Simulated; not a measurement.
**BN (P6_3/mmc): a many-body input that goes wrong, and its mend**

Aim: the G0W0 gap of BN (P6_3/mmc). The first input has a fault.

Method: G0W0 on PBE, plane waves, PAW.

The database entry behind the starting cell differs from later determinations by our own check (about 0.3 % short, minor phase), so it need not match the best structure at ambient conditions.

### 1. The structure

It takes space group P6_3/mmc (No. 194, hexagonal). The conventional cell has a = 2.498 Å, b = 2.498 Å, c = 6.636 Å, α = 90.00°, β = 90.00°, γ = 120.00°. Nearest to B lie 3 N at 1.44 Å. Nearest to N lie 3 B at 1.44 Å. Farther neighbours and most contacts between anions are not listed.

The cell and positions come from the Crystallography Open Database and are kept as given unless a step says otherwise. The default PAW set here is soft_2. Its files were made with PBE.

### 2. First try

input.yaml

```yaml
crystal:
  lattice:
    - [2.49824, 0.0, 0.0]
    - [-1.24912, 2.1635393048, 0.0]
    - [0.0, 0.0, 6.6357]
  atoms:
    - { symbol: B, position: [0.3333333333, 0.6666666667, 0.25] }
    - { symbol: B, position: [0.6666666667, 0.3333333333, 0.75] }
    - { symbol: "N", position: [0.3333333333, 0.6666666667, 0.75] }
    - { symbol: "N", position: [0.6666666667, 0.3333333333, 0.25] }
kpoints:
  mp_grid: { grid: [6, 6, 2] }
hamiltonian:
  xc: pbe
scf:
  occupations: { method: fixed }
gw:
  n_empty_bands: 4
  ecut_chi: 40
  qp_bands: [v2, c2]
  qp_kpoints: band_edges
  screening: { model: contour_deformation }
```

Run with:

```bash
$ dft run input.yaml --threads 2 --pin off --max-ram 92160MiB --backend cuda --events-out ev --progress --plain --runs-dir out --devices 1 --max-vram 13GiB  # rebuilt from the run's record
```

Numbers of over 12 decimals in the logs are rounded to 6 here.

The log of the run:

```text
GPUs: using 1 of 1 available (devices: 1).
Engine: dft, x86_64-unknown-linux-gnu
Pseudopotentials: kind: paw
Pseudopotential: B, paw, valence charge 3, recommended cutoff 420 eV (normal), B.paw
Pseudopotential: N, paw, valence charge 5, recommended cutoff 420 eV (normal), N.paw
Functional definition: PBE
  parameter kappa = 0.804
  parameter beta = 0.066725
  exchange = pbe_x(kappa = kappa, mu = beta*pi^2/3)
  correlation = pbe_c(beta = beta)
device memory: the entry about to start is reckoned to put 0.5 GiB on a device that reports 54.5 GiB free (of which the cap on the GPU budget leaves the run 13.0 GiB)
GPU FFT provider: cuFFT
GPU libraries: cuBLAS 13.8.2, cuFFT 12.4.0, cuSOLVER 12.3.4
Crystal: 4 atoms, lattice volume = 35.866 Å³
Basis set: ecut = 420 eV, 689 PW (Γ)
Bands: 12, of which v1, the nominal top of the filled ones, is band 8 counted from 1 (7 counted from 0)
Symmetry: 24 space group operations
Space group: P63/mmc (ITA 194), of the structure as read, at distance tolerance 3.3e-5 Å
k-points: 14 of 72
Non-local potential: B, projectors of the file, l = 0: 2, l = 1: 2, l = 2: 1
Non-local potential: N, projectors of the file, l = 0: 2, l = 1: 2, l = 2: 1
PAW form: soft (Blöchl's): semilocal exchange-correlation on the pseudo side does not see the compensation charge
PAW one-centre angular grid: B, 110 points (default); XC on 64 Gauss nodes
PAW one-centre angular grid: N, 110 points (default); XC on 64 Gauss nodes
Initial density: superposition of atomic densities (neutral atoms: chi_scale 0, normalization atom), corrected by the library's trained network
Initial wavefunctions: pseudopotential atomic-orbital guess
GPU buffer pool allocated for 14580 grid points (all kernels)
GPU transforms: local potential and band sums: pruned to the plane-wave sphere, on 18×18×45
Functional: x = pbe(κ = 0.804, μ = 0.219515), c = pbe(β = 0.066725)
SCF iter   1: F=—  HF=-1084.799152 eV  |F-HF|=—  |Δ(HF+E_count)|=         —  Δρ=1.47e-3  dr2=2.00e-4  ethr=1.77e-3  ⟨swp⟩=5.1  Hψ=875  notcnv=0  defer=25
preconditioner: auto → none  [insulator: Δε(μ)=4.289 eV  Ē_g=15.907 eV  n_scr=4 (ndim 8)  ℏωp=24.8 eV  f_vac=0.022  ε∞_Penn≈3.4]
SCF iter   2: F=—  HF=-1084.800203 eV  |F-HF|=—  |Δ(HF+E_count)|=   1.05e-3  Δρ=7.43e-4  dr2=4.11e-5  ethr=1.25e-6  ⟨swp⟩=2.2  Hψ=408  notcnv=0  defer=28
SCF iter   3: F=—  HF=-1084.800509 eV  |F-HF|=—  |Δ(HF+E_count)|=   3.07e-4  Δρ=3.34e-4  dr2=8.59e-6  ethr=2.57e-7  ⟨swp⟩=2.0  Hψ=298  notcnv=0  defer=24
iter 4 did not close the SCF: its close was put off for the readings that it lacked (scf_convergence_deferred on its scf_iter line)
SCF iter   4: F=-1084.800582 eV  HF=-1084.800582 eV  |F-HF|=2.61e-7  |Δ(HF+E_count)|=   7.22e-5  Δρ=2.15e-5  dr2=6.02e-8  ethr=5.37e-8  ⟨swp⟩=2.0  Hψ=294  notcnv=0  defer=28
iter 5 did not close the SCF: its close was put off for the readings that it lacked (scf_convergence_deferred on its scf_iter line)
SCF iter   5: F=-1084.800582 eV  HF=-1084.800582 eV  |F-HF|=6.07e-9  |Δ(HF+E_count)|=   2.89e-7  Δρ=4.50e-6  dr2=4.55e-9  ethr=3.76e-10  ⟨swp⟩=2.0  Hψ=278  notcnv=0  defer=28
SCF iter   6: F=-1084.800582 eV  HF=-1084.800582 eV  |F-HF|=1.88e-10  |Δ(HF+E_count)|=   8.31e-9  Δρ=5.67e-7  dr2=6.06e-11  ethr=2.84e-11  ⟨swp⟩=4.2  Hψ=789  notcnv=0
SCF 1 converged in 6 iterations: F = -1084.800582 eV  dr2 = 6.06e-11
[...]
device memory: the entry about to start is reckoned to put 0.7 GiB on a device that reports 54.5 GiB free (of which the cap on the GPU budget leaves the run 13.0 GiB)
NSCF: frozen V_eff on 14 k-points
[...]
device memory: the entry about to start is reckoned to put 0.4 GiB on a device that reports 54.5 GiB free (of which the cap on the GPU budget leaves the run 13.0 GiB)
NSCF: frozen V_eff on 14 k-points, pencils in batches of 32, up to order 68
G₀W₀ screening: q 1/14
[... further progress lines ...]
SCF converged after 6 iterations
[...]
E_aug_tail   = 0.000198  (compensation charges beyond the density's cutoff)
  E_ewald      = -499.931209
  E_smearing   = -0.000000  (= −TS)
  E_closure    = -0.000000  (closes the sum)
  Σ components = -1084.800582   (vs F -1084.800582, Δ=0.00e0)
--- Band table (eV; the first three rows and the last of 14) ---
  k-point 0: bands = [... 4 lower, 3.4732, 3.4732, 3.5104, 3.5104, 10.0616, 15.1429, 16.4280, 16.4280]
  k-point 1: bands = [... 4 lower, 3.4913, 3.4913, 3.4913, 3.4913, 12.4367, 12.4367, 16.4887, 16.4887]
  k-point 2: bands = [... 4 lower, 1.4918, 1.5314, 2.5720, 2.6205, 10.9623, 14.6551, 15.8675, 15.9998]
  k-point 13: bands = [... 4 lower, -2.3632, -2.3632, 4.7933, 4.7933, 9.4570, 9.4570, 16.8382, 16.8382]
--- G₀W₀: contour deformation, 5 samples at zero and on the imaginary axis and 1 off it, 72 q-points, 4 empty bands' worth ---
  eigenvalues of the whole cell's RPA ε∞ on this k-mesh (on a slab, of 1 + 4πα/V) = 2.2728, 3.9398, 3.9398; static W/v taken at q = 0 is 0.299742
  bands read: the sum over 12 bands ends inside a degenerate multiplet in 2 slots, whose members it reads at an even weight; the widest, k=1: bands 11 to 14 (counted from 1) at 2/4 each
  gw.qp_kpoints: band_edges: 10 of 14 stored k-points solved, in 2 passes; an edge of the gap read off the rows below is read off those points alone
    valence top: of the k-points left out ik 4 came nearest to being solved in a further pass, in band 8 (counted from 1, as in the quasiparticle table): it holds the edge there only if its correction is more favourable than any solved in that band by at least 1.696 eV; those differ by 0.307 eV
    conduction bottom: of the k-points left out ik 4 came nearest to being solved in a further pass, in band 9 (counted from 1, as in the quasiparticle table): it holds the edge there only if its correction is more favourable than any solved in that band by at least 1.922 eV; those differ by 0.958 eV
  `?` marks the rows in doubt; gw_qp.tsv's column doubts and the gw_qp event give each row's grounds
    ik  band        ε_KS         Σx   Σc(E_QP)       V_xc       Z   E_QP_lin       E_QP  E_QP is
     0     7      3.5104   -23.7138     4.0925   -19.2431  0.8000     3.1301     3.1322  root
     0     8      3.5104   -23.7138     4.0925   -19.2431  0.8000     3.1301     3.1322  root
     0     9     10.0616    -4.9388    -2.7421    -9.1706  0.8455    11.5791    11.5513  root
     0    10     15.1429    -7.8242    -4.2108   -14.3927  0.7493    17.6714    17.5005  root ?
     1     7      3.4913   -23.6992     4.0912   -19.2205  0.7997     3.1015     3.1038  root
     1     8      3.4913   -23.6992     4.0912   -19.2205  0.7997     3.1015     3.1038  root
     1     9     12.4367    -6.3583    -3.0507   -11.4058  0.8234    14.5097    14.4335  root
     1    10     12.4367    -6.3583    -3.0507   -11.4058  0.8234    14.5097    14.4335  root
     2     7      2.5720   -23.4859     4.2363   -18.7460  0.7884     2.0642     2.0685  root
     2     8      2.6205   -23.5301     4.2390   -18.8112  0.7893     2.1369     2.1407  root
     2     9     10.9623    -4.8572    -2.7197    -9.2114  0.8445    12.6329    12.5967  root
     2    10     14.6551    -8.3579    -4.2782   -15.0714  0.7512    17.3274    17.0904  root ?
     3     7      2.5960   -23.5081     4.2386   -18.7787  0.7889     2.1012     2.1052  root
     3     8      2.5960   -23.5081     4.2386   -18.7787  0.7889     2.1012     2.1052  root
     3     9     12.9849    -6.6636    -3.1386   -11.9204  0.8152    15.2014    15.1031  root
     3    10     12.9849    -6.6636    -3.1386   -11.9204  0.8152    15.2014    15.1031  root
[...]
6    10     10.4620    -7.5728    -3.1023   -13.1770  0.8089    13.0877    12.9639  root ?
[...]
10    10     10.8589    -7.9759    -3.2133   -13.7183  0.8015    13.5285    13.3880  root ?
[...]
11     9     10.2589    -7.0485    -3.0396   -12.4742  0.8120    12.7496    12.6451  root ?
    11    10     10.2589    -7.0485    -3.0396   -12.4742  0.8120    12.7496    12.6451  root ?
[...]
12     8      4.7137   -20.3759     3.2532   -16.9308  0.7866     4.5213     4.5218  root
    12     9      9.6724    -6.5791    -3.0695   -12.0963  0.8133    12.2243    12.1202  root ?
    12    10      9.6724    -6.5791    -3.0695   -12.0963  0.8133    12.2243    12.1202  root ?
    13     7      4.7933   -20.6779     3.2835   -17.2107  0.7867     4.6092     4.6096  root
    13     8      4.7933   -20.6779     3.2835   -17.2107  0.7867     4.6092     4.6096  root
    13     9      9.4570    -6.1445    -3.0411   -11.5681  0.8166    11.9335    11.8395  root
    13    10      9.4570    -6.1445    -3.0411   -11.5681  0.8166    11.9335    11.8395  root
[key lines of the parts left out:]
Free energy (F): -1084.800582 eV
Fermi energy:    4.793338 eV
```

The job ended after 3.5 s (1 × NVIDIA H100 80GB HBM3 (shared by 6 runs) with 2 threads of AMD EPYC 7R13 (Zen 3), shared host; peak memory 0.99 GiB; 4.6 s of CPU time).

Reading the cycles: dr2 is the Hartree energy of the density residual (eV), the measure of convergence; HF is the Harris–Foulkes estimate of the energy, which meets the free energy F at convergence.

**Diagnosis.**

The run ended normally, though the input holds a fault or crude settings.

The fault: four empty bands in G0W0. The sums over empty states are cut off almost at the gap, so screening and correlation are far from complete.

It printed a gap of 6.68 eV, which is an artefact of the settings.

### 3. A better input

G0W0 replaces the xc potential by the self-energy, built once from these orbitals. Only a window of levels is corrected, while the sums run over the empty bands that the input names.

Changes to input.yaml since step 2:

```diff
@@ -11,3 +11,3 @@
 kpoints:
-  mp_grid: { grid: [6, 6, 2] }
+  mp_grid: { grid: [9, 9, 2] }
 hamiltonian:
@@ -17,4 +17,4 @@
 gw:
-  n_empty_bands: 4
-  ecut_chi: 40
+  n_empty_bands: 107
+  ecut_chi: 120
   qp_bands: [v2, c2]
```

The log of the run:

```text
GPUs: using 1 of 1 available (devices: 1).
[...]
GPU FFT provider: cuFFT
GPU libraries: cuBLAS 13.8.2, cuFFT 12.4.0, cuSOLVER 12.3.4
Crystal: 4 atoms, lattice volume = 35.866 Å³
Basis set: ecut = 420 eV, 689 PW (Γ)
Bands: 12, of which v1, the nominal top of the filled ones, is band 8 counted from 1 (7 counted from 0)
Symmetry: 24 space group operations
[...]
k-points: 24 of 162
[...]
GPU buffer pool allocated for 14580 grid points (all kernels)
[...]
SCF iter   1: F=—  HF=-1084.799649 eV  |F-HF|=—  |Δ(HF+E_count)|=         —  Δρ=1.45e-3  dr2=1.94e-4  ethr=1.77e-3  ⟨swp⟩=5.0  Hψ=1591  notcnv=0  defer=43
[...]
SCF iter   6: F=-1084.801081 eV  HF=-1084.801081 eV  |F-HF|=2.02e-10  |Δ(HF+E_count)|=   1.04e-8  Δρ=6.21e-7  dr2=7.94e-11  ethr=2.50e-11  ⟨swp⟩=4.3  Hψ=1302  notcnv=0
SCF 1 converged in 6 iterations: F = -1084.801081 eV  dr2 = 7.94e-11
[...]
0     7      3.5102   -23.6743     3.4540   -19.2429  0.7956     2.5227     2.5328  root
     0     8      3.5102   -23.6743     3.4540   -19.2429  0.7956     2.5227     2.5328  root
     0     9     10.0616    -4.9461    -3.9388    -9.1704  0.8390    10.3479    10.3472  root
     0    10     15.1430    -7.8256    -5.4994   -14.3929  0.7589    16.2398    16.2109  root
     1     7      3.4911   -23.6605     3.4593   -19.2203  0.7955     2.4999     2.5101  root
     1     8      3.4911   -23.6605     3.4593   -19.2203  0.7955     2.4999     2.5101  root
     1     9     12.4367    -6.3642    -4.4106   -11.4058  0.8146    13.0725    13.0677  root
     1    10     12.4367    -6.3642    -4.4106   -11.4058  0.8146    13.0725    13.0677  root
[...]
23     7      4.7935   -20.6259     2.6299   -17.2111  0.7851     4.0020     4.0086  root
    23     8      4.7935   -20.6259     2.6299   -17.2111  0.7851     4.0020     4.0086  root
    23     9      9.4569    -6.1903    -4.5527   -11.5679  0.8106    10.2888    10.2818  root
    23    10      9.4569    -6.1903    -4.5527   -11.5679  0.8106    10.2888    10.2818  root
[key lines of the parts left out:]
SCF converged after 6 iterations
Free energy (F): -1084.801081 eV
Fermi energy:    4.793511 eV
```

The job ended after 12 s (1 × NVIDIA H100 80GB HBM3 (shared by 6 runs) with 2 threads; peak memory 1.1 GiB; 17 s of CPU time).

This step gave:

* bands summed: 115
* RPA ε∞ on this mesh (eigenvalues): 2.533, 4.558, 4.558
* plane waves in the screening matrix: 107
* q-points in the mesh: 162
* G0W0 gap on the mesh: 5.919 eV
* k of the valence top: 0.3333, 0.3333, -0.5
* k of the conduction bottom: 0.1111, 0.4444, 0
* starting gap on the mesh: 4.413 eV
* Z at the valence top: 0.7851
* Z at the conduction bottom: 0.8185
* least direct G0W0 gap on the computed points: 6.258 eV

The gap on the mesh goes from 4.41 eV to 5.92 eV, a correction of +1.51 eV. Between the two edge states, bare exchange in place of the xc potential would open the gap by 8.50 eV, and correlation takes back 6.99 eV.

### 4. Summary of results

* first try: converged after 3.5 s
* better run: G0W0 gap on the mesh 5.92 eV (9×9×2 mesh, 107 empty bands, screening to 120 eV)

What this shows: The second run differs in: mesh, empty bands and screening cutoff (eV). Bands and cutoff are finite, so the gap is not at the basis limit. The miss can reach some tenths of an eV and take either sign; the mesh is an error of its own. The 9×9×2 mesh is coarse for this cell (its supercell is 13 Å along the shortest edge). The RPA ε∞ on it, from the PBE start, is 2.53 and 4.56; such meshes misread the long-range screening, most where the gap is narrow.

[Paths, hosts, dates, memory and timing lines, banners, echoed tables and standing remarks are left out of the program output.]

[Logs are printed without paths, hosts, clocks, repeated set-up lines and the standing remarks that a program may print on its own settings, such as how far it seeks lower states.]

[Runs of the session that timed out or met a known fault of the program may be left out.]

[Cells called generated may have been cut or substituted from an entry of the Crystallography Open Database or the Materials Project.]

[Hosts, paths, dates, database ids (printed as entryN), source tags and the programs' standing remarks are cut or masked in the printed files.]
